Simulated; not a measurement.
Records of electronic-structure calculations.

```
! title: Lattice dynamics of TiAl (Pm-3m)
! method: DFT LDA, scalar-relativistic, plane waves, PAW
! program: unnamed code
! settings of one run: cutoff 420 eV, 16×16×16 k-mesh, 4×4×4 q-mesh, Methfessel-Paxton occupations, smearing width 0.2 eV
! cost: 5 runs, 4.9 min in all on 4 threads of Arm Neoverse V2, shared host (the runs of this entry)
! notes: The database entry behind the starting cell lists a temperature of 1381 K. The program’s warnings: vibrations at or below zero. With no gap, or one that is small against the smearing, the frequencies hang on the k mesh and the smearing, most of all near Kohn anomalies. The phonon runs are without spin polarisation, although the cell has an odd electron count. These are harmonic frequencies at zero temperature: anharmonic shifts, linewidths and thermal expansion are left out.
! space group after relaxation (within 0.01 Å): Pm-3m
! volume per atom: 15.2 Å³
! electronic character: no gap on this mesh
! highest optical mode at the zone centre (no LO-TO term): 328 cm⁻¹
! lowest optical zone-centre mode: 328 cm⁻¹
! lowest mode on the q mesh (acoustic modes at Γ apart): -127 cm⁻¹
! highest frequency on the path or at a solved wavevector: 353 cm⁻¹
! imaginary modes on the 4×4×4 q mesh: yes
CELL_PARAMETERS angstrom
3.12422 0.00000 0.00000
0.00000 3.12422 0.00000
0.00000 0.00000 3.12422
ATOMIC_POSITIONS crystal
Ti 0.50000 0.50000 0.50000
Al 0.00000 0.00000 0.00000
```

[Logs are printed without paths, hosts, clocks, repeated set-up lines and the standing remarks that a program may print on its own settings, such as how far it seeks lower states.]

[Hosts, paths, dates, database ids (printed as entryN), source tags and the programs' standing remarks are cut or masked in the printed files.]
